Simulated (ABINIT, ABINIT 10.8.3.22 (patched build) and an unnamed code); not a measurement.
# Do two plane-wave codes agree on CsCaH3 (Pm-3m)?

Wanted: a cross-check of GW on CsCaH3 (Pm-3m) between programs and kinds of potentials.

Main program and level: ABINIT 10.8.3.22 (patched build) and the unnamed code; LDA and many-body steps on it, plane waves.

## 1. The starting structure

Symmetry: Pm-3m, No. 221, cubic system. The conventional cell has a = 4.621 Å, b = 4.621 Å, c = 4.621 Å, α = 90.00°, β = 90.00°, γ = 90.00°. Nearest to Cs lie 12 H at 3.27 Å. Ca has 6 H at 2.31 Å nearest. Nearest to H lie 2 Ca at 2.31 Å and 8 H at 3.27 Å and 4 Cs at 3.27 Å. Farther neighbours are not listed.

The cell and positions are those that the Materials Project relaxed with its own functionals (PBE, PBE+U or r2SCAN), kept fixed. Spin-orbit coupling is left out unless a step names it.

## 2. Empty states on the mesh, 2×2×2 mesh, 187 bands

This step: ABINIT 10.8.3.22 (patched build); DFT, LDA, plane waves, norm-conserving pseudopotentials.

The sums over transitions need many empty states on a uniform mesh; this step solves for them.

run.abi reads:

```
acell 3*1.0 Angstrom
rprim 
  4.621186000000 0.000000000000 0.000000000000
  0.000000000000 4.621186000000 0.000000000000
  0.000000000000 0.000000000000 4.621186000000
ntypat 3
znucl 55 20 1
natom 5
typat 1 2 3 3 3
xred 
  0.000000000000 0.000000000000 0.000000000000
  0.500000000000 0.500000000000 0.500000000000
  0.500000000000 0.000000000000 0.500000000000
  0.000000000000 0.500000000000 0.500000000000
  0.500000000000 0.500000000000 0.000000000000
pp_dirpath "pseudos"
pseudos "Cs.upf, Ca.upf, H.upf"
ecut 31
ngkpt 2 2 2
nshiftk 1
shiftk 0 0 0
kptopt 1
chksymbreak 0
iscf -2
irdden 1
istwfk *1
nband 187
nbdbuf 16
tolwfr 1e-09
nstep 60
prtvol 0
indata_prefix "in"
outdata_prefix "out"
tmpdata_prefix "tmp"
```

Launch:

```sh
$ abinit run.abi > log
```

Numbers of over 12 decimals in the logs are rounded to 6 here.

The log of the run:

```text
.Version 10.8.3.22 of ABINIT. v10.8.2 released Aug 2026.

 Symmetries : space group Pm -3 m (#221); Bravais cP (primitive cubic)
[... echo of the input left out ...]
== DATASET  1 ==================================================================
-   mpi_nproc: 1, omp_nthreads: -1 (-1 if OMP is not activated)

--- !DatasetInfo
iteration_state: {dtset: 1, }
dimensions: {natom: 5, nkpt: 4, mband: 187, nsppol: 1, nspinor: 1, nspden: 1, mpw: 5520, }
cutoff_energies: {ecut:  31.0, pawecutdg:  -1.0, }
[...]
2.61526    2.63689    2.63689    2.63689    2.67934    2.67934    2.67934    2.70946
   2.70946    2.70946    2.71934    2.72122    2.72122    2.76267    2.76267    2.76267
   2.79721    2.79722    2.81691
 prteigrs : prtvol=0 or 1, do not print more k-points.

== END DATASET(S) ==============================================================
================================================================================

 -outvars: echo values of variables after computation  --------
            nband         187
             nkpt           4
          spgroup         221
 [... the other variables as echoed above ...]

 Calculation completed.
```

The job ended after 2.3 min (1 MPI rank of Arm Neoverse V1, shared host; peak memory 0.15 GiB).

Numbers from this step:

* gap: 2.810 eV
* k of the valence top: 0.5, 0.5, 0
* k of the conduction bottom: 0.5, 0.5, 0
* least direct gap: 2.810 eV
* k points computed: 4
* lowest point of the top converged band, above the valence top: 70.3599 eV

On this mesh the gap is 2.810 eV.

The density comes from a self-consistent run that is not shown.

## 3. Screening, 2×2×2 mesh, 76 bands, screening to 114.3 eV

The RPA dielectric matrix is built and inverted for each q.

This step: RPA screening on LDA, plane waves, norm-conserving pseudopotentials.

Edit run.abi of step 2 so:

```diff
@@ -23,10 +23,11 @@
 chksymbreak 0
-iscf -2
-irdden 1
 istwfk *1
-nband 187
-nbdbuf 16
-tolwfr 1e-09
-nstep 60
-prtvol 0
+occopt 1
+irdwfk 1
+optdriver 3
+nband 76
+ecuteps 4.2
+inclvkb 2
+awtr 1
+symchi 1
 indata_prefix "in"
```

Launch:

```sh
$ abinit run.abi > log
```

The log of the run:

```text
.Version 10.8.3.22 of ABINIT. v10.8.2 released Aug 2026.

 Symmetries : space group Pm -3 m (#221); Bravais cP (primitive cubic)
[... echo of the input left out ...]
== DATASET  1 ==================================================================
-   mpi_nproc: 1, omp_nthreads: -1 (-1 if OMP is not activated)

--- !DatasetInfo
iteration_state: {dtset: 1, }
dimensions: {natom: 5, nkpt: 4, mband: 76, nsppol: 1, nspinor: 1, nspden: 1, mpw: 5520, }
cutoff_energies: {ecut:  31.0, pawecutdg:  -1.0, }
electrons: {nelect:   2.20000000E+01, charge:   0.00000000E+00, occopt:   1.00000000E+00, tsmear:   1.00000000E-02, }

 SCREENING: Calculation of the susceptibility and dielectric matrices

 Based on a program developped by R.W. Godby, V. Olevano, G. Onida, and L. Reining.
 Incorporated in ABINIT by V. Olevano, G.-M. Rignanese, and M. Torrent.
.Using double precision arithmetic ; gwpc =  8

[... cell and pseudopotentials left out ...]
--------------------------------------------------------------------------------

 ==== K-mesh for the wavefunctions ====
 Number of points in the irreducible wedge :     4
[... list of points left out ...]
 Together with 48 symmetry operations and time-reversal symmetry
 yields     8 points in the full Brillouin Zone.

 ==== Q-mesh for the screening function ====
 Number of points in the irreducible wedge :     4
[... list of points left out ...]
 Together with 48 symmetry operations and time-reversal symmetry
 yields     8 points in the full Brillouin Zone.

 setmesh: FFT mesh size selected  =    30x   30x   30
          total number of points  =        27000

 vcoul_init : cutoff-mode = AUXILIARY_FUNCTION
 q-points for optical limit:   1
     1)      0.000010    0.000020    0.000030

- screening: taking advantage of time-reversal symmetry
- Maximum band index for partially occupied states nbvw = 11
- Remaining bands to be divided among processors   nbcw = 65
- Number of bands treated by each node ~65

 Number of electrons calculated from density =   22.0000; Expected =   22.0000
 average of density, n =  0.033034
 r_s =    1.9334
 omega_plasma =   17.5323 [eV]

 calculating chi0 at frequencies [eV] :
  1    0.000000E+00    0.000000E+00
  2    0.000000E+00    1.753228E+01

--------------------------------------------------------------------------------
  q-point number  1        q = ( 0.000000, 0.000000, 0.000000) [r.l.u.]
--------------------------------------------------------------------------------
[... chi0 elements left out ...]
 For q-point:  0.000010 0.000020 0.000030
  dielectric constant =   4.3346
  dielectric constant without local fields =   4.8923

  Average fulfillment of the sum rule on Im[epsilon] for q-point    1 :     65.34  [%]
[... wings left out ...]
  q-point number  2        q = ( 0.500000, 0.000000, 0.000000) [r.l.u.]
--------------------------------------------------------------------------------
[... chi0 elements left out ...]
  Average fulfillment of the sum rule on Im[epsilon] for q-point    2 :     74.71  [%]

 [... 2 further q-points ...]
```

It took 17 s on 1 MPI rank; peak memory 0.27 GiB.

This step gave:

* ε∞ with local fields, on this mesh, along the program's q direction: 4.335
* the same without local fields: 4.892
* plasma frequency: 17.53 eV
* plane waves in the screening matrix: 257

Local fields lower ε∞ by 11 %. On a Γ-centred mesh this coarse the value itself is usually too large, while a short band sum pulls it down.

## 4. ABINIT, norm-conserving, Godby-Needs plasmon pole

The self-energy is evaluated for the states that the input lists, and the levels follow from it, in one-shot runs by the linearised quasiparticle equation.

This step: G0W0 on LDA, plane waves, norm-conserving pseudopotentials.

Edit run.abi of step 3 so:

```diff
@@ -26,8 +26,17 @@
 irdwfk 1
-optdriver 3
+optdriver 4
 nband 76
+gwcalctyp 0
+ecutsigx 31
+symsigma 1
+nkptgw 2
+kptgw 
+  0.5000000000 0.5000000000 0.0000000000
+  0.0000000000 0.0000000000 0.0000000000
+bdgw 
+  10 14
+  10 14
 ecuteps 4.2
-inclvkb 2
-awtr 1
-symchi 1
+irdscr 1
+ppmodel 1
 indata_prefix "in"
```

Launch:

```sh
$ abinit run.abi > log
```

The log of the run:

```text
.Version 10.8.3.22 of ABINIT. v10.8.2 released Aug 2026.

 Symmetries : space group Pm -3 m (#221); Bravais cP (primitive cubic)
[... echo of the input left out ...]
== DATASET  1 ==================================================================
-   mpi_nproc: 1, omp_nthreads: -1 (-1 if OMP is not activated)

--- !DatasetInfo
iteration_state: {dtset: 1, }
dimensions: {natom: 5, nkpt: 4, mband: 76, nsppol: 1, nspinor: 1, nspden: 1, mpw: 5520, }
cutoff_energies: {ecut:  31.0, pawecutdg:  -1.0, }
electrons: {nelect:   2.20000000E+01, charge:   0.00000000E+00, occopt:   1.00000000E+00, tsmear:   1.00000000E-02, }

 SIGMA: Calculation of the GW corrections

 Based on a program developped by R.W. Godby, V. Olevano, G. Onida, and L. Reining.
 Incorporated in ABINIT by V. Olevano, G.-M. Rignanese, and M. Torrent.
.Using double precision arithmetic ; gwpc =  8

[... cell and pseudopotentials left out ...]
--------------------------------------------------------------------------------

 ==== K-mesh for the wavefunctions ====
 Number of points in the irreducible wedge :     4
[... list of points left out ...]
 Together with 48 symmetry operations and time-reversal symmetry
 yields     8 points in the full Brillouin Zone.

 ==== Q-mesh for screening function ====
 Number of points in the irreducible wedge :     4
[... list of points left out ...]
 Together with 48 symmetry operations and time-reversal symmetry
 yields     8 points in the full Brillouin Zone.

 vcoul_init : cutoff-mode = AUXILIARY_FUNCTION
 q-points for optical limit:   1
     1)      0.000010    0.000020    0.000030
 setmesh: FFT mesh size selected  =    45x   45x   45
          total number of points  =        91125

 Number of electrons calculated from density =   22.0000; Expected =   22.0000
 average of density, n =  0.033034
 r_s =    1.9334
 omega_plasma =   17.5323 [eV]

 === KS Band Gaps ===
  >>>> For spin  1
   Minimum direct gap =   2.8099 [eV], located at k-point      :   0.5000  0.5000  0.0000
   Fundamental gap    =   2.8099 [eV], Top of valence bands at :   0.5000  0.5000  0.0000
                                       Bottom of conduction at :   0.5000  0.5000  0.0000
 SIGMA fundamental parameters:
 PLASMON POLE MODEL  1
 number of plane-waves for SigmaX                 5449
 number of plane-waves for SigmaC and W            257
 number of plane-waves for wavefunctions          5449
 number of bands                                    76
 number of independent spin polarizations            1
 number of spinorial components                      1
 number of k-points in IBZ                           4
 number of q-points in IBZ                           4
 number of symmetry operations                      48
 number of k-points in BZ                            8
 number of q-points in BZ                            8
 number of frequencies for dSigma/dE                 9
 frequency step for dSigma/dE [eV]                0.25
 number of omega for Sigma on real axis              0
 max omega for Sigma on real axis  [eV]           0.00
 zcut for avoiding poles [eV]                     0.10

 EPSILON^-1 parameters (SCR file):
 dimension of the eps^-1 matrix on file            257
 dimension of the eps^-1 matrix used               257
 number of plane-waves for wavefunctions          5449
 number of bands                                    76
 number of q-points in IBZ                           4
 number of frequencies                               2
 number of real frequencies                          1
 number of imag frequencies                          1

 matrix elements of self-energy operator (all in [eV])

 Perturbative Calculation

--- !SelfEnergy_ee
iteration_state: {dtset: 1, }
kpoint     : [   0.500,    0.500,    0.000, ]
spin       : 1
KS_gap     :    2.810
QP_gap     :    5.088
Delta_QP_KS:    2.278
data: !SigmaeeData |
     Band     E0 <VxcDFT>   SigX SigC(E0)      Z dSigC/dE  Sig(E)    E-E0       E
       10   1.393 -10.765 -14.152   2.174   0.781  -0.281 -11.712  -0.947   0.447
       11   1.393 -10.765 -14.152   2.174   0.781  -0.281 -11.712  -0.947   0.447
       12   4.203  -8.802  -3.896  -3.282   0.820  -0.219  -7.470   1.332   5.535
       13   5.627 -10.663  -4.769  -3.633   0.809  -0.236  -8.833   1.830   7.456
       14   5.627 -10.663  -4.769  -3.633   0.809  -0.236  -8.833   1.830   7.456

--- !SelfEnergy_ee
iteration_state: {dtset: 1, }
kpoint     : [   0.000,    0.000,    0.000, ]
spin       : 1
KS_gap     :    6.031
QP_gap     :    9.145
Delta_QP_KS:    3.114
data: !SigmaeeData |
     Band     E0 <VxcDFT>   SigX SigC(E0)      Z dSigC/dE  Sig(E)    E-E0       E
       10   0.726 -10.488 -13.531   2.082   0.777  -0.288 -11.234  -0.746  -0.020
       11   0.726 -10.488 -13.531   2.082   0.777  -0.288 -11.234  -0.746  -0.020
       12   6.757 -12.781  -5.761  -4.046   0.796  -0.256 -10.413   2.368   9.125
       13   6.757 -12.781  -5.761  -4.046   0.796  -0.256 -10.413   2.368   9.125
       14   6.757 -12.781  -5.761  -4.046   0.796  -0.256 -10.413   2.368   9.125

== END DATASET(S) ==============================================================
================================================================================

 -outvars: echo values of variables after computation  --------
           etotal      0.0000000000E+00
            nband          76
             nkpt           4
          spgroup         221
 [... the other variables as echoed above ...]

 Calculation completed.
```

The job ended after 16 s (1 MPI rank; peak memory 0.26 GiB).

This step gave:

| Quantity | Value |
| --- | --- |
| G0W0 gap on the points computed | 5.088 eV |
| starting gap on the mesh | 2.810 eV |
| k of the valence top | 0.5, 0.5, 0 |
| k of the conduction bottom | 0.5, 0.5, 0 |
| Z at the valence top | 0.781 |
| Z at the conduction bottom | 0.82 |
| least direct G0W0 gap on the computed points | 5.088 eV |

The gap on the mesh goes from 2.81 eV to 5.09 eV, a correction of +2.28 eV.

## 5. Screening, 2×2×2 mesh, 76 bands, screening to 114.3 eV

This step: RPA screening on LDA, plane waves, norm-conserving pseudopotentials.

Edit run.abi of step 4 so:

```diff
@@ -26,17 +26,14 @@
 irdwfk 1
-optdriver 4
+optdriver 3
 nband 76
-gwcalctyp 0
-ecutsigx 31
-symsigma 1
-nkptgw 2
-kptgw 
-  0.5000000000 0.5000000000 0.0000000000
-  0.0000000000 0.0000000000 0.0000000000
-bdgw 
-  10 14
-  10 14
 ecuteps 4.2
-irdscr 1
-ppmodel 1
+inclvkb 2
+awtr 1
+symchi 1
+gwcalctyp 2
+nfreqre 16
+freqremax 40 eV
+nfreqim 8
+spmeth 1
+nomegasf 120
 indata_prefix "in"
```

Launch:

```sh
$ abinit run.abi > log
```

The log of the run:

```text
.Version 10.8.3.22 of ABINIT. v10.8.2 released Aug 2026.

 Symmetries : space group Pm -3 m (#221); Bravais cP (primitive cubic)
[... echo of the input left out ...]
== DATASET  1 ==================================================================
-   mpi_nproc: 1, omp_nthreads: -1 (-1 if OMP is not activated)

--- !DatasetInfo
iteration_state: {dtset: 1, }
dimensions: {natom: 5, nkpt: 4, mband: 76, nsppol: 1, nspinor: 1, nspden: 1, mpw: 5520, }
cutoff_energies: {ecut:  31.0, pawecutdg:  -1.0, }
electrons: {nelect:   2.20000000E+01, charge:   0.00000000E+00, occopt:   1.00000000E+00, tsmear:   1.00000000E-02, }

 SCREENING: Calculation of the susceptibility and dielectric matrices

 Based on a program developped by R.W. Godby, V. Olevano, G. Onida, and L. Reining.
 Incorporated in ABINIT by V. Olevano, G.-M. Rignanese, and M. Torrent.
.Using double precision arithmetic ; gwpc =  8

[... cell and pseudopotentials left out ...]
--------------------------------------------------------------------------------

 ==== K-mesh for the wavefunctions ====
 Number of points in the irreducible wedge :     4
[... list of points left out ...]
 Together with 48 symmetry operations and time-reversal symmetry
 yields     8 points in the full Brillouin Zone.

 ==== Q-mesh for the screening function ====
 Number of points in the irreducible wedge :     4
[... list of points left out ...]
 Together with 48 symmetry operations and time-reversal symmetry
 yields     8 points in the full Brillouin Zone.

 setmesh: FFT mesh size selected  =    30x   30x   30
          total number of points  =        27000

 vcoul_init : cutoff-mode = AUXILIARY_FUNCTION
 q-points for optical limit:   1
     1)      0.000010    0.000020    0.000030

- screening: taking advantage of time-reversal symmetry
- Maximum band index for partially occupied states nbvw = 11
- Remaining bands to be divided among processors   nbcw = 65
- Number of bands treated by each node ~65

 Number of electrons calculated from density =   22.0000; Expected =   22.0000
 average of density, n =  0.033034
 r_s =    1.9334
 omega_plasma =   17.5323 [eV]

 calculating chi0 at frequencies [eV] :
  1    0.000000E+00    0.000000E+00
  2    2.666667E+00    0.000000E+00
  3    5.333333E+00    0.000000E+00
[...]
23    0.000000E+00    4.465167E+01
 24    0.000000E+00    6.287004E+01

--------------------------------------------------------------------------------
  q-point number  1        q = ( 0.000000, 0.000000, 0.000000) [r.l.u.]
--------------------------------------------------------------------------------
[... chi0 elements left out ...]
  [... further frequencies ...]

 No. of calculated frequencies >  15, stop printing
 For q-point:  0.000010 0.000020 0.000030
  dielectric constant =   4.3496
  dielectric constant without local fields =   4.9107

  Average fulfillment of the sum rule on Im[epsilon] for q-point    1 :     65.34  [%]
[... wings left out ...]
  q-point number  2        q = ( 0.500000, 0.000000, 0.000000) [r.l.u.]
--------------------------------------------------------------------------------
[... chi0 elements left out ...]
  [... further frequencies ...]

 No. of calculated frequencies >  15, stop printing
  Average fulfillment of the sum rule on Im[epsilon] for q-point    2 :     74.72  [%]

 [... 2 further q-points ...]
```

Wall time 23 s (1 MPI rank); peak memory 0.41 GiB.

Numbers from this step:

* ε∞ with local fields, on this mesh, along the program's q direction: 4.350
* the same without local fields: 4.911
* plasma frequency: 17.53 eV
* plane waves in the screening matrix: 257

[end of part 1 of 2]

[Paths, hosts, dates, memory and timing lines, banners, echoed tables and standing remarks are left out of the program output.]

[Logs are printed without paths, hosts, clocks, repeated set-up lines and the standing remarks that a program may print on its own settings, such as how far it seeks lower states.]

[Runs of the session that timed out or met a known fault of the program may be left out.]

[Hosts, paths, dates, database ids (printed as entryN), source tags and the programs' standing remarks are cut or masked in the printed files.]

[G0W0 gaps are taken among the corrected bands and points alone; a level outside them can change the order at an edge.]

[Where the unnamed code stands beside ABINIT at settings called matched, ABINIT's density can come from a denser mesh and the files from another edition; pairs whose starting gaps differed by over 0.03 eV were left out, so agreement reads better than it is.]
